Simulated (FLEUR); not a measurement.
# MnCO3: which magnetic order is lowest, part 2 of 3

A self-consistent run ends on one state, which hangs on the start. Several orders of MnCO3 are started in FLEUR and their energies compared.

FLEUR MaX-R8.1; PBE with U = 4 eV on Mn d; all-electron FLAPW, Dirac cores, scalar-relativistic bands.

So far. Step 2 (Order 1, typed as ferro ++): After 16 cycles the largest moment stands at 4.78 μB.

**3. Order 2, typed as antiferro +-**

Reversing part of the moments tests the sign of the couplings between them.

inp.xml

```
<?xml version="1.0" encoding="UTF-8" standalone="no"?>
<fleurInput fleurInputVersion="0.39">
   <comment>
      MnCO3
   </comment>
   <calculationSetup>
      <cutoffs Kmax="4.4" Gmax="13.2" GmaxXC="13.2" numbands="0"/>
      <scfLoop itmax="120" minDistance="0.0001" maxIterBroyd="15" imix="Anderson" alpha="0.05" precondParam="0.0" spinf="2.0" sdNocoIR="T"/>
      <coreElectrons ctail="T" frcor="F" kcrel="0" coretail_lmax="0"/>
      <xcFunctional name="pbe" relativisticCorrections="F"/>
      <magnetism jspins="2"/>
      <soc l_soc="F" theta="0.0" phi="0.0" spav="F"/>
      <expertModes spex="0" secvar="F"/>
      <geometryOptimization l_f="F" forcealpha="1.0" forcemix="BFGS" epsdisp="0.00001" epsforce="0.00001"/>
      <ldaU l_linMix="F" mixParam="0.05" spinf="1.0"/>
   </calculationSetup>
   <cell>
      <bzIntegration valenceElectrons="74.0" mode="hist" fermiSmearingEnergy="0.00183747">
         <kPointListSelection listName="default-1"/>
         <xi:include xmlns:xi="http://www.w3.org/2001/XInclude" href="kpts.xml"> </xi:include>
      </bzIntegration>
      <xi:include xmlns:xi="http://www.w3.org/2001/XInclude" href="sym.xml"> </xi:include>
      <bulkLattice scale="1.0">
         <bravaisMatrix>
            <row-1>    4.5143625967583771     2.6063684604589090     9.7683304498481807</row-1>
            <row-2>   -4.5143625967583771     2.6063684604589090     9.7683304498481807</row-2>
            <row-3>    0.0000000000000000    -5.2127369209178180     9.7683304498481807</row-3>
         </bravaisMatrix>
      </bulkLattice>
   </cell>
   <atomSpecies>
      <species name="Manganese 4.501" element="Mn" atomicNumber="25">
         <mtSphere radius="2.8" gridPoints="925" logIncrement="0.013"/>
         <atomicCutoffs lmax="10" lnonsphr="8"/>
         <electronConfig flipSpins="F">
            <coreConfig>(1s1/2) (2s1/2) (2p1/2) (2p3/2)</coreConfig>
            <valenceConfig>(3s1/2) (3p1/2) (3p3/2) (4s1/2) (3d3/2) (3d5/2)</valenceConfig>
            <stateOccupation state="(3d3/2)" spinUp="1.7505" spinDown="0.2495"/>
            <stateOccupation state="(3d5/2)" spinUp="3.0" spinDown="0.0"/>
         </electronConfig>
         <energyParameters s="4" p="4" d="3" f="4"/>
         <ldaU l="2" U="4.0" J="0.0" l_amf="F"/>
         <lo type="SCLO" l="0" n="3" eDeriv="0"/>
         <lo type="SCLO" l="1" n="3" eDeriv="0"/>
      </species>
      <species name="Manganese -4.501" element="Mn" atomicNumber="25">
         <mtSphere radius="2.8" gridPoints="925" logIncrement="0.013"/>
         <atomicCutoffs lmax="10" lnonsphr="8"/>
         <electronConfig flipSpins="F">
            <coreConfig>(1s1/2) (2s1/2) (2p1/2) (2p3/2)</coreConfig>
            <valenceConfig>(3s1/2) (3p1/2) (3p3/2) (4s1/2) (3d3/2) (3d5/2)</valenceConfig>
            <stateOccupation state="(3d3/2)" spinUp="0.2495" spinDown="1.7505"/>
            <stateOccupation state="(3d5/2)" spinUp="0.0" spinDown="3.0"/>
         </electronConfig>
         <energyParameters s="4" p="4" d="3" f="4"/>
         <ldaU l="2" U="4.0" J="0.0" l_amf="F"/>
         <lo type="SCLO" l="0" n="3" eDeriv="0"/>
         <lo type="SCLO" l="1" n="3" eDeriv="0"/>
      </species>
      <species name="Carbon (C)" element="C" atomicNumber="6">
         <mtSphere radius="1.19" gridPoints="395" logIncrement="0.025"/>
         <atomicCutoffs lmax="6" lnonsphr="4"/>
         <electronConfig flipSpins="F">
            <coreConfig>(1s1/2)</coreConfig>
            <valenceConfig>(2s1/2) (2p1/2) (2p3/2)</valenceConfig>
            <stateOccupation state="(2p1/2)" spinUp="0.333333" spinDown="0.333333"/>
            <stateOccupation state="(2p3/2)" spinUp="0.666667" spinDown="0.666667"/>
         </electronConfig>
         <energyParameters s="2" p="2" d="3" f="4"/>
      </species>
      <species name="Oxygen (O)" element="O" atomicNumber="8">
         <mtSphere radius="1.19" gridPoints="395" logIncrement="0.026"/>
         <atomicCutoffs lmax="6" lnonsphr="4"/>
         <electronConfig flipSpins="F">
            <coreConfig>(1s1/2)</coreConfig>
            <valenceConfig>(2s1/2) (2p1/2) (2p3/2)</valenceConfig>
            <stateOccupation state="(2p1/2)" spinUp="0.666667" spinDown="0.666667"/>
            <stateOccupation state="(2p3/2)" spinUp="1.333333" spinDown="1.333333"/>
         </electronConfig>
         <energyParameters s="2" p="2" d="3" f="4"/>
      </species>
   </atomSpecies>
   <atomGroups>
      <atomGroup species="Manganese 4.501">
         <relPos label="                   1">-.0101237200 -.0101237200 -.0101237200</relPos>
         <force calculate="T" relaxXYZ="TTT"/>
      </atomGroup>
      <atomGroup species="Manganese -4.501">
         <relPos label="                   2">.4898762800 .4898762800 .4898762800</relPos>
         <force calculate="T" relaxXYZ="TTT"/>
      </atomGroup>
      <atomGroup species="Carbon (C)">
         <relPos label="                   3">-.2596787900 -.2596787900 -.2596787900</relPos>
         <force calculate="T" relaxXYZ="TTT"/>
      </atomGroup>
      <atomGroup species="Carbon (C)">
         <relPos label="                   4">.2403212100 .2403212100 .2403212100</relPos>
         <force calculate="T" relaxXYZ="TTT"/>
      </atomGroup>
      <atomGroup species="Oxygen (O)">
         <relPos label="                   5">.2410439500 -.4898554200 -.0305003100</relPos>
         <relPos label="                   6">-.0305003100 .2410439500 -.4898554200</relPos>
         <relPos label="                   7">-.4898554200 -.0305003100 .2410439500</relPos>
         <force calculate="T" relaxXYZ="TTT"/>
      </atomGroup>
      <atomGroup species="Oxygen (O)">
         <relPos label="                   8">.4694996900 .0101445800 -.2589560500</relPos>
         <relPos label="                   9">.0101445800 -.2589560500 .4694996900</relPos>
         <relPos label="                  10">-.2589560500 .4694996900 .0101445800</relPos>
         <force calculate="T" relaxXYZ="TTT"/>
      </atomGroup>
   </atomGroups>
   <output dos="F" band="F" slice="F">
      <bandDOS minEnergy="-.5*Htr" maxEnergy="0.5*Htr" sigma="0.015" storeEVData="T"/>
      <plotting iplot="0" polar="F">
         <plot TwoD="T" vec1="  1.0  0.0  0.0" vec2="  0.0  1.0  0.0" vec3="  0.0  0.0  1.0" zero="  0.0  0.0  0.0" file="plot"/>
      </plotting>
      <moessbauerParams electricFieldGradient="F" isomerShift="F" coreHyperfine="F" valenceHyperfine="F"/>
   </output>
</fleurInput>
```

crystal.txt

```
MnCO3
&input film=F cartesian=F /
2.38889780799  1.37923079251  5.16917786270
-2.38889780799  1.37923079251  5.16917786270
0.00000000000  -2.75846158502  5.16917786270
1.8897261246
1.0 1.0 1.0

10
25 0.98987628000  0.98987628000  0.98987628000 : 4.501
25 0.48987628000  0.48987628000  0.48987628000 : -4.501
6 0.74032121000  0.74032121000  0.74032121000
6 0.24032121000  0.24032121000  0.24032121000
8 0.24104395000  0.51014458000  0.96949969000
8 0.96949969000  0.24104395000  0.51014458000
8 0.51014458000  0.96949969000  0.24104395000
8 0.46949969000  0.01014458000  0.74104395000
8 0.01014458000  0.74104395000  0.46949969000
8 0.74104395000  0.46949969000  0.01014458000

&kpt div1=6 div2=6 div3=6 gamma=T /
```

Command:

```bash
$ OMP_NUM_THREADS=1 inpgen -f crystal.txt > inpgen.log  # inp.xml is then edited as shown
$ OMP_NUM_THREADS=1 mpirun -n 4 fleur_MPI > fleur.log
```

What it wrote:

```text
[banner, memory and clock lines left out]
Welcome to FLEUR        (www.flapw.de)
      MaX-Release 8.1          (www.max-centre.eu)

 ========== k-point set info ==========
 Selected k-point list: default-1
 k-point list type: mesh
 6 x 6 x 6
 Number of k points: 40

 ------------Calculation Setup---------------------------
 Number of PE/node        :            4
 Number of OMP-threads    :            1
 k-points in parallel     :            4
 pe's per k-point         :            1
 No of k-point loops      :           10
 Eigenvalue solver        :       lapack
 Number of basis functions:         1066
 Approximate size of matrices (H+S) per k-point:         0.034 GB
 no density matrix found ... skipping LDA+U
Nuclear radius smaller than smallest radial mesh point for atom type 3 -- skipping its core isomer shift
Nuclear radius smaller than smallest radial mesh point for atom type 4 -- skipping its core isomer shift
 Reset of history
 Iteration:     1   Distance:      23.26026773 me/bohr^3
Nuclear radius smaller than smallest radial mesh point for atom type 3 -- skipping its core isomer shift
Nuclear radius smaller than smallest radial mesh point for atom type 4 -- skipping its core isomer shift
 Iteration:     2   Distance:      21.47212596 me/bohr^3
Nuclear radius smaller than smallest radial mesh point for atom type 3 -- skipping its core isomer shift
Nuclear radius smaller than smallest radial mesh point for atom type 4 -- skipping its core isomer shift
 Iteration:     3   Distance:      19.66313253 me/bohr^3
Nuclear radius smaller than smallest radial mesh point for atom type 3 -- skipping its core isomer shift
Nuclear radius smaller than smallest radial mesh point for atom type 4 -- skipping its core isomer shift
 Iteration:     4   Distance:      10.93553820 me/bohr^3
Nuclear radius smaller than smallest radial mesh point for atom type 3 -- skipping its core isomer shift
Nuclear radius smaller than smallest radial mesh point for atom type 4 -- skipping its core isomer shift
 Iteration:     5   Distance:       5.65910761 me/bohr^3
Nuclear radius smaller than smallest radial mesh point for atom type 3 -- skipping its core isomer shift
Nuclear radius smaller than smallest radial mesh point for atom type 4 -- skipping its core isomer shift
 Iteration:     6   Distance:       2.08450011 me/bohr^3
Nuclear radius smaller than smallest radial mesh point for atom type 3 -- skipping its core isomer shift
Nuclear radius smaller than smallest radial mesh point for atom type 4 -- skipping its core isomer shift
 Iteration:     7   Distance:       0.63857007 me/bohr^3
Nuclear radius smaller than smallest radial mesh point for atom type 3 -- skipping its core isomer shift
Nuclear radius smaller than smallest radial mesh point for atom type 4 -- skipping its core isomer shift
 Iteration:     8   Distance:       0.36783145 me/bohr^3
Nuclear radius smaller than smallest radial mesh point for atom type 3 -- skipping its core isomer shift
Nuclear radius smaller than smallest radial mesh point for atom type 4 -- skipping its core isomer shift
 Iteration:     9   Distance:       0.07600001 me/bohr^3
Nuclear radius smaller than smallest radial mesh point for atom type 3 -- skipping its core isomer shift
Nuclear radius smaller than smallest radial mesh point for atom type 4 -- skipping its core isomer shift
 Iteration:    10   Distance:       0.03152022 me/bohr^3
Nuclear radius smaller than smallest radial mesh point for atom type 3 -- skipping its core isomer shift
Nuclear radius smaller than smallest radial mesh point for atom type 4 -- skipping its core isomer shift
 Iteration:    11   Distance:       0.00652601 me/bohr^3
Nuclear radius smaller than smallest radial mesh point for atom type 3 -- skipping its core isomer shift
Nuclear radius smaller than smallest radial mesh point for atom type 4 -- skipping its core isomer shift
 Iteration:    12   Distance:       0.00566000 me/bohr^3
Nuclear radius smaller than smallest radial mesh point for atom type 3 -- skipping its core isomer shift
Nuclear radius smaller than smallest radial mesh point for atom type 4 -- skipping its core isomer shift
 Iteration:    13   Distance:       0.00206095 me/bohr^3
Nuclear radius smaller than smallest radial mesh point for atom type 3 -- skipping its core isomer shift
Nuclear radius smaller than smallest radial mesh point for atom type 4 -- skipping its core isomer shift
 Iteration:    14   Distance:       0.00051055 me/bohr^3
Nuclear radius smaller than smallest radial mesh point for atom type 3 -- skipping its core isomer shift
Nuclear radius smaller than smallest radial mesh point for atom type 4 -- skipping its core isomer shift
 Iteration:    15   Distance:       0.00048895 me/bohr^3
Nuclear radius smaller than smallest radial mesh point for atom type 3 -- skipping its core isomer shift
Nuclear radius smaller than smallest radial mesh point for atom type 4 -- skipping its core isomer shift
 Iteration:    16   Distance:       0.00026680 me/bohr^3
Nuclear radius smaller than smallest radial mesh point for atom type 3 -- skipping its core isomer shift
Nuclear radius smaller than smallest radial mesh point for atom type 4 -- skipping its core isomer shift
 Iteration:    17   Distance:       0.00024081 me/bohr^3
Nuclear radius smaller than smallest radial mesh point for atom type 3 -- skipping its core isomer shift
Nuclear radius smaller than smallest radial mesh point for atom type 4 -- skipping its core isomer shift
 Iteration:    18   Distance:       0.00012180 me/bohr^3
Nuclear radius smaller than smallest radial mesh point for atom type 3 -- skipping its core isomer shift
Nuclear radius smaller than smallest radial mesh point for atom type 4 -- skipping its core isomer shift
 Iteration:    19   Distance:       0.00003828 me/bohr^3

 ********************************************************************
 Run finished successfully
 Stop message:
   all done
 ********************************************************************

--- out.xml (last complete iteration) ---
<iteration numberForCurrentRun="   19" overallNumber="   19">
         [... left out ...]
         <bandgap value="4.1677745081" units="eV"/>
         <sumValenceSingleParticleEnergies value="3.9107272538" units="Htr"/>
         <FermiEnergy value="0.6979242350" units="Htr"/>
         <valenceDensity>
            <mtCharges spin="1">
               <mtCharge atomType="1" total="9.6763494" s="1.1994854" p="3.2853856" d="5.0427289" f="0.0883743"/>
               <mtCharge atomType="2" total="4.9165822" s="1.1681229" p="3.2573167" d="0.3391862" f="0.0896828"/>
               <mtCharge atomType="3" total="0.7743860" s="0.2451650" p="0.4973360" d="0.0274667" f="0.0033499"/>
               <mtCharge atomType="4" total="0.7743269" s="0.2451515" p="0.4972883" d="0.0274681" f="0.0033504"/>
               <mtCharge atomType="5" total="1.8453324" s="0.5675929" p="1.2721959" d="0.0047981" f="0.0006202"/>
               <mtCharge atomType="6" total="1.8452319" s="0.5676074" p="1.2720830" d="0.0047963" f="0.0006198"/>
            </mtCharges>
            <mtCharges spin="2">
               <mtCharge atomType="1" total="4.9166715" s="1.1681585" p="3.2573620" d="0.3392077" f="0.0896803"/>
               <mtCharge atomType="2" total="9.6763738" s="1.1995023" p="3.2854044" d="5.0427213" f="0.0883732"/>
               <mtCharge atomType="3" total="0.7743303" s="0.2451560" p="0.4972869" d="0.0274685" f="0.0033504"/>
               <mtCharge atomType="4" total="0.7743733" s="0.2451591" p="0.4973302" d="0.0274658" f="0.0033499"/>
               <mtCharge atomType="5" total="1.8451761" s="0.5676003" p="1.2720345" d="0.0047961" f="0.0006199"/>
               <mtCharge atomType="6" total="1.8453308" s="0.5675937" p="1.2721935" d="0.0047982" f="0.0006202"/>
            </mtCharges>
            <spinDependentCharge spin="1" total="37.0000000" interstitial="9.7866628" mtSpheres="27.2133372"/>
            <spinDependentCharge spin="2" total="37.0000000" interstitial="9.7867304" mtSpheres="27.2132696"/>
            <totalCharge value="74.0000000000"/>
         </valenceDensity>
         [... left out ...]
         <magneticMomentsInMTSpheres units="muBohr">
            <globalMagMoment atomType="1" vec="0.00000   0.00000   4.75968"/>
            <localMagMoment atomType="1" vec="0.00000   0.00000   4.75968"/>
            <globalMagMoment atomType="2" vec="0.00000   0.00000  -4.75979"/>
            <localMagMoment atomType="2" vec="0.00000   0.00000  -4.75979"/>
            <globalMagMoment atomType="3" vec="0.00000   0.00000   0.00006"/>
            <localMagMoment atomType="3" vec="0.00000   0.00000   0.00006"/>
            <globalMagMoment atomType="4" vec="0.00000   0.00000  -0.00005"/>
            <localMagMoment atomType="4" vec="0.00000   0.00000  -0.00005"/>
            <globalMagMoment atomType="5" vec="0.00000   0.00000   0.00016"/>
            <localMagMoment atomType="5" vec="0.00000   0.00000   0.00016"/>
            <globalMagMoment atomType="6" vec="0.00000   0.00000  -0.00010"/>
            <localMagMoment atomType="6" vec="0.00000   0.00000  -0.00010"/>
         </magneticMomentsInMTSpheres>
         [... left out ...]
         <totalEnergy value="    -2844.7661730317" units="Htr">
            <sumOfEigenvalues value="    -1559.6571531760">
               <coreElectrons value="-1563.5678804297"/>
               <valenceElectrons value="3.9107272538"/>
            </sumOfEigenvalues>
            <densityCoulombPotentialIntegral value="-4214.6604522316"/>
            <densityEffectivePotentialIntegral value="-4430.4781651795"/>
            <chargeDenXCDenIntegral value="-166.8738508999"/>
            <FockExchangeEnergyValence value="0.0000000000"/>
            <FockExchangeEnergyCore value="0.0000000000"/>
         [... left out ...]
            <dftUCorrection value="-0.7541614071"/>
            <tkbTimesEntropy value="0.0000000000"/>
            <freeEnergy value="-2844.7661730317"/>
            <extrapolationTo0K value="-2844.7661730317"/>
         </totalEnergy>
         [... left out ...]
         <ldaUDensityMatrixConvergence>
            <distance spin="1" distance="0.000001"/>
            <distance spin="2" distance="0.000001"/>
         </ldaUDensityMatrixConvergence>
         <densityConvergence units="me/bohr^3">
            <chargeDensity spin="1" distance="0.0000271625"/>
            <chargeDensity spin="2" distance="0.0000262200"/>
            <overallChargeDensity distance="0.0000372217"/>
            <spinDensity distance="0.0000382769"/>
         </densityConvergence>
      </iteration>
```

Elapsed: 7.8 min, on 4 MPI ranks of Intel Xeon Platinum 8488C (Sapphire Rapids), shared host; peak memory 0.86 GiB.

Spin moment in the muffin-tin sphere by atom:

```
atom  spin moment in the muffin-tin sphere (μB)
 Mn1                                       4.76
 Mn2                                      -4.76
  C3                                       0.00
  C4                                       0.00
  O5                                       0.00
  O6                                       0.00
  O7                                       0.00
  O8                                       0.00
  O9                                       0.00
 O10                                       0.00
```

This step gave:

- free energy: -77410.0311 eV
- program's band gap on this mesh (in a metal only a level spacing): 4.168 eV
- magnetization: 0 μB
- final state: antiferromagnetic

It lies 12.0 meV a seeded atom under the first start, and its largest moment is 4.76 μB against 4.78 μB.

[end of part 2 of 3]

[Logs and program files are shortened in this print: banners, set-up blocks, solver, clock and traceback lines can be left out without a mark of their own.]

[Logs are printed without paths, hosts, clocks, repeated set-up lines and the standing remarks that a program may print on its own settings, such as how far it seeks lower states.]

[Hosts, paths, dates, database ids (printed as entryN), source tags and the programs' standing remarks are cut or masked in the printed files.]

[Where a cell is said to come from a database of computed structures, the database is the Materials Project.]
